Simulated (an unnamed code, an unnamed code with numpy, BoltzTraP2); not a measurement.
# Carriers in TlNO2, part 4 of 4

Wanted: the gap, valleys, effective masses and constant-relaxation-time transport of TlNO2.

unnamed code; DFT PBEsol, scalar-relativistic, plane waves, PAW.

So far, gap on the ground-state mesh (eV): step 2 (a first look on a coarse mesh) 1.71; step 3 (rough relaxation) 1.11; step 4 (relaxing the structure) 1.00; step 5 (tighter thresholds) 1.00; step 7 (effective masses) 1.00. Also hole density-of-states mass at 300 K (m_e): step 8 (Boltzmann transport at constant relaxation time) 3.07.

## 9. The same bands in BoltzTraP2 (continued)

Resolved: 1.6 or more steps of the interpolation mesh to the thermal or Fermi wavevector, and some 400 points in the thermal shell; interpolated between the rows of .condtens and .halltens to the stated doping. Transport, by row:

| T (K) | doping (cm^-3, + holes) | mu - E_VBM (eV) | S x (uV/K) | S y (uV/K) | S z (uV/K) | sigma/tau x (1/(Ω m s)) | sigma/tau y (1/(Ω m s)) | sigma/tau z (1/(Ω m s)) | kappa_e/tau x (W/(m K s)) | kappa_e/tau y (W/(m K s)) | kappa_e/tau z (W/(m K s)) | R_H xyz, B along z (cm³/C) | resolved by the mesh |
| --- | --- | --- | --- | --- | --- | --- | --- | --- | --- | --- | --- | --- | --- |
| 300 | -1.00e21 | 1.28 | -41.2 | -40.9 | -35.6 | 1.88e19 | 2.75e19 | 3.55e19 | 1.55e14 | 1.80e14 | 2.23e14 | -0.0064 | no |
| 300 | -3.00e20 | 1.123 | -77 | -84.6 | -82.1 | 6.83e18 | 9.42e18 | 1.23e19 | 4.13e13 | 5.06e13 | 6.45e13 | -0.0195 | no |
| 300 | -1.00e20 | 1.05 | -145.5 | -152.4 | -148.5 | 2.23e18 | 2.95e18 | 3.88e18 | 1.39e13 | 1.92e13 | 2.54e13 | -0.0616 | no |
| 300 | -3.00e19 | 1.003 | -232.1 | -247.6 | -243 | 6.98e17 | 9.19e17 | 1.22e18 | 4.05e12 | 4.88e12 | 6.40e12 | -0.201 | no |
| 300 | -1.00e19 | 0.9694 | -321 | -341.6 | -338.1 | 2.37e17 | 3.02e17 | 4.00e17 | 1.34e12 | 1.49e12 | 1.95e12 | -0.609 | no |
| 300 | -1.00e18 | 0.9077 | -516.6 | -540 | -537.2 | 2.40e16 | 2.97e16 | 3.94e16 | 1.33e11 | 1.43e11 | 1.86e11 | -6.13 | no |
| 300 | 1.00e18 | 0.1284 | 628.3 | 625.4 | 626.4 | 5.74e15 | 3.01e16 | 4.13e16 | 3.62e10 | 1.23e11 | 1.67e11 | 6.29 | no |
| 300 | 1.00e19 | 0.0679 | 430.9 | 426.1 | 426.8 | 5.76e16 | 3.06e17 | 4.19e17 | 3.65e11 | 1.26e12 | 1.72e12 | 0.624 | no |
| 300 | 3.00e19 | 0.0376 | 338.3 | 329.5 | 329.5 | 1.74e17 | 9.41e17 | 1.29e18 | 1.10e12 | 3.99e12 | 5.45e12 | 0.205 | no |
| 300 | 1.00e20 | -1.00e-4 | 240.3 | 221.2 | 219.4 | 5.99e17 | 3.31e18 | 4.54e18 | 3.73e12 | 1.57e13 | 2.15e13 | 0.0596 | no |
| 300 | 3.00e20 | -0.0466 | 154.8 | 128.8 | 127.2 | 1.96e18 | 9.46e18 | 1.29e19 | 1.21e13 | 6.33e13 | 8.76e13 | 0.0201 | no |
| 300 | 1.00e21 | -0.1373 | 79.7 | 54.7 | 58.5 | 7.48e18 | 3.41e19 | 4.70e19 | 5.46e13 | 1.72e14 | 2.36e14 | 0.00568 | no |
| 600 | -1.00e21 | 1.272 | -70.2 | -75.6 | -70.7 | 1.97e19 | 2.59e19 | 3.28e19 | 2.63e14 | 3.29e14 | 4.10e14 | -0.00615 | no |
| 600 | -3.00e20 | 1.106 | -136.9 | -146 | -141.4 | 6.44e18 | 8.58e18 | 1.11e19 | 7.56e13 | 9.77e13 | 1.25e14 | -0.0203 | no |
| 600 | -1.00e20 | 1.016 | -219.6 | -230.6 | -225.9 | 2.20e18 | 2.92e18 | 3.80e18 | 2.42e13 | 3.12e13 | 4.00e13 | -0.0608 | no |
| 600 | -3.00e19 | 0.9413 | -318 | -330.6 | -325.7 | 6.67e17 | 8.82e17 | 1.15e18 | 7.16e12 | 9.13e12 | 1.18e13 | -0.203 | no |
| 600 | -1.00e19 | 0.881 | -411 | -424.3 | -419.4 | 2.23e17 | 2.94e17 | 3.85e17 | 2.38e12 | 3.01e12 | 3.88e12 | -0.608 | no |
| 600 | -1.00e18 | 0.7604 | -608.5 | -622.1 | -617.2 | 2.24e16 | 2.95e16 | 3.86e16 | 2.39e11 | 3.08e11 | 3.98e11 | -6.08 | no |
| 600 | 1.00e18 | 0.3001 | 719.2 | 681.9 | 685.9 | 6.80e15 | 3.09e16 | 4.25e16 | 9.09e10 | 3.20e11 | 4.45e11 | 5.95 | yes |
| 600 | 1.00e19 | 0.1804 | 522 | 484 | 488 | 6.81e16 | 3.09e17 | 4.25e17 | 8.42e11 | 3.13e12 | 4.36e12 | 0.595 | yes |
| 600 | 3.00e19 | 0.1223 | 427.7 | 389.3 | 393.3 | 2.05e17 | 9.28e17 | 1.28e18 | 2.54e12 | 9.46e12 | 1.32e13 | 0.198 | yes |
| 600 | 1.00e20 | 0.0553 | 325.3 | 285.6 | 290 | 6.93e17 | 3.09e18 | 4.25e18 | 8.62e12 | 3.22e13 | 4.48e13 | 0.0593 | yes |
| 600 | 3.00e20 | -0.0147 | 234.3 | 192.4 | 197.9 | 2.15e18 | 9.17e18 | 1.26e19 | 2.72e13 | 9.96e13 | 1.39e14 | 0.0197 | yes |
| 600 | 1.00e21 | -0.12 | 145.3 | 95 | 103.3 | 7.71e18 | 2.94e19 | 4.06e19 | 1.01e14 | 3.37e14 | 4.70e14 | 0.00593 | no |
| 900 | -1.00e21 | 1.256 | -101 | -104.8 | -98.9 | 1.92e19 | 2.47e19 | 3.10e19 | 3.64e14 | 4.17e14 | 5.13e14 | -0.00617 | yes |
| 900 | -3.00e20 | 1.076 | -180.2 | -189.2 | -183.3 | 6.20e18 | 8.17e18 | 1.04e19 | 1.05e14 | 1.27e14 | 1.60e14 | -0.0204 | yes |
| 900 | -1.00e20 | 0.9636 | -267.2 | -277.9 | -272 | 2.12e18 | 2.79e18 | 3.60e18 | 3.42e13 | 4.18e13 | 5.26e13 | -0.0611 | yes |
| 900 | -3.00e19 | 0.8604 | -368 | -379.3 | -373.3 | 6.40e17 | 8.45e17 | 1.09e18 | 1.03e13 | 1.29e13 | 1.63e13 | -0.203 | yes |
| 900 | -1.00e19 | 0.7726 | -460.3 | -470.7 | -464 | 2.15e17 | 2.84e17 | 3.67e17 | 3.82e12 | 5.76e12 | 7.47e12 | -0.607 | yes |
| 900 | -1.00e18 | 0.6084 | -549.3 | -490.7 | -452.8 | 2.80e16 | 4.13e16 | 5.39e16 | 3.81e12 | 1.17e13 | 1.61e13 | -3.99 | yes |
| 900 | 1.00e18 | 0.4773 | 214 | 299.1 | 363.7 | 1.40e16 | 4.24e16 | 5.80e16 | 6.97e12 | 1.13e13 | 1.50e13 | -0.232 | yes |
| 900 | 1.00e19 | 0.314 | 562.4 | 510.7 | 519.9 | 7.50e16 | 2.94e17 | 4.06e17 | 2.59e12 | 5.77e12 | 7.91e12 | 0.562 | yes |
| 900 | 3.00e19 | 0.2279 | 479.2 | 424.1 | 432.1 | 2.23e17 | 8.78e17 | 1.21e18 | 4.38e12 | 1.30e13 | 1.82e13 | 0.193 | yes |
| 900 | 1.00e20 | 0.1309 | 377.4 | 321.4 | 329.5 | 7.49e17 | 2.92e18 | 4.02e18 | 1.34e13 | 4.19e13 | 5.87e13 | 0.0582 | yes |
| 900 | 3.00e20 | 0.0352 | 285 | 227.3 | 236 | 2.29e18 | 8.64e18 | 1.20e19 | 4.07e13 | 1.26e14 | 1.77e14 | 0.0194 | yes |
| 900 | 1.00e21 | -0.093 | 188.8 | 126.3 | 136.8 | 7.96e18 | 2.76e19 | 3.83e19 | 1.42e14 | 4.20e14 | 5.88e14 | 0.00584 | no |

Where its mesh resolves the carriers it lies within 2 µV/K of the own sums, in the mean over directions.

## 10. Transport again, with the gap or the interpolation changed

Another number of star functions tests whether the interpolation has settled.

This step: DFT PBEsol, scalar-relativistic, plane waves, PAW (unnamed code with numpy post-processing).

This step gave:

| Property | Result |
| --- | --- |
| hole density-of-states mass at 300 K | 3.09 m_e, all valleys |

Mean of the diagonal. The Seebeck coefficient by n-type doping:

| n-type doping (cm^-3) | 600 K (μV/K) | 900 K (μV/K) |
| --- | --- | --- |
| 1.0e17 | -796 | -239 |
| 1.0e18 | -616 | -495 |
| 3.0e18 | -522 | -542 |
| 1.0e19 | -419 | -465 |
| 3.0e19 | -325 | -374 |
| 1.0e20 | -226 | -273 |
| 3.0e20 | -142 | -185 |
| 1.0e21 | -71.8 | -102 |

Mean of the diagonal. Table of Seebeck coefficient by p-type doping:

| p-type doping (cm^-3) | 300 K (μV/K) | 600 K (μV/K) | 900 K (μV/K) |
| --- | --- | --- | --- |
| 1.0e17 | 822 | 835 | -137 |
| 1.0e18 | 624 | 695 | 294 |
| 3.0e18 | 529 | 601 | 548 |
| 1.0e19 | 425 | 497 | 531 |
| 3.0e19 | 331 | 403 | 445 |
| 1.0e20 | 229 | 300 | 342 |
| 3.0e20 | - | 208 | 249 |
| 1.0e21 | - | 115 | 150 |

The hot, lightly doped rows show conduction by both carriers. Its onset is set by the gap, which a semilocal level does not get right.

Settings: bands on 10×8×8 points, 694 star functions (2 a point), sums on 40×28×28; no shift of the gap.

For p-type 1e18 cm⁻³ at 900 K the Seebeck coefficient goes from 293 to 294 µV/K.

## 11. Another input tried, k-mesh 8×6×6

In this try the input is made faulty on purpose, to show what that does.

An input tried on the way.

This step: DFT PBEsol, scalar-relativistic, plane waves, PAW (unnamed code).

The input, input.yaml:

```yaml
crystal:
  lattice:
    - [3.4256613677, -0.0079811074, -0.1747392178]
    - [0.138154157, 4.4903985032, 0.0271087882]
    - [0.1239616515, 0.828562391, 4.4144310182]
  atoms:
    - { symbol: Tl, position: [0.9125863801, 0.9463284073, 0.0531305454] }
    - { symbol: "N", position: [0.5336092233, 0.4384675745, 0.5616232614] }
    - { symbol: O, position: [0.5262344409, 0.4053490446, 0.2902161528] }
    - { symbol: O, position: [0.5275719557, 0.7098539735, 0.5950290404] }
kpoints:
  mp_grid: { grid: [8, 6, 6] }
hamiltonian:
  xc: pbesol
scf:
  occupations: { method: fermi_dirac, width: 0.05, conduction_electrons: -0.2 }
output:
  forces: true
  stress: true
  eigenvalues: true
```

Run with:

```
dft run input.yaml --threads 2 --pin off --max-ram 5120MiB --backend cpu --events-out ev --progress --plain --runs-dir out
```

Numbers of over 12 decimals in the logs are rounded to 6 here.

What it wrote:

```text
Error: invalid value for `scf.occupations.conduction_electrons`: must be finite and ≥ 0.01; got -0.2
```

Wall time 0.02 s (2 threads of AMD EPYC 9R45, shared host); peak memory 0.042 GiB.

The program refused the input before any cycle.

The program's message: “Error: invalid value for `scf.occupations.conduction_electrons`: must be finite and ≥ 0.01; got -0.2”

The fault put into the input: a negative number of excited electrons.

## 12. What came out

```yaml
gap: 1.001 eV, indirect
valence_band_maximum: T2
conduction_band_minimum: R2
electron_masses_m: 0.417, 1.19, 5.11
hole_masses_along_100_from_the_top_branch_down_m: 5.5
hole_masses_along_001_from_the_top_branch_down_m: 0.547
seebeck_coefficient_at_300_k_n_type_1e19_cm_minus3_x_y_z: -328, -338, -334 µV/K
seebeck_coefficient_at_300_k_p_type_1e19_cm_minus3_x_y_z: 432, 423, 420 µV/K
```

In words: TlNO2 has an indirect gap of 1.00 eV at this level, from T2 to R2, with conductivity masses of 0.88 mₑ (from the curvature) for electrons and 0.99 mₑ (thermal average) for holes. The conduction valley is strongly anisotropic: its heaviest mass is 12 times its lightest. At low doping and high temperature, carriers excited across this gap cut the Seebeck coefficient and raise the Lorenz number. BoltzTraP2 and the finer own interpolation differ by 0 µV/K in the median over 16 shared points, 2 at most. Between 1e17 and 1e18 cm⁻³ the Seebeck coefficient of holes falls by 198 µV/K, the (k/e) ln 10 = 198 µV/K a decade of a non-degenerate gas. Semilocal functionals usually give gaps that are too small, and light masses that are too light along with them. Spin–orbit coupling is left out, which can shift and split bands of the heavier elements. Heavy hole masses rest on level differences of a few meV, which the changing plane-wave count disturbs at this cutoff; they can be off by a quarter.

[Launcher and loader lines and one remark on files are left out of these logs.]

[Logs are printed without paths, hosts, clocks, repeated set-up lines and the standing remarks that a program may print on its own settings, such as how far it seeks lower states.]

[Hosts, paths, dates, database ids (printed as entryN), source tags and the programs' standing remarks are cut or masked in the printed files.]
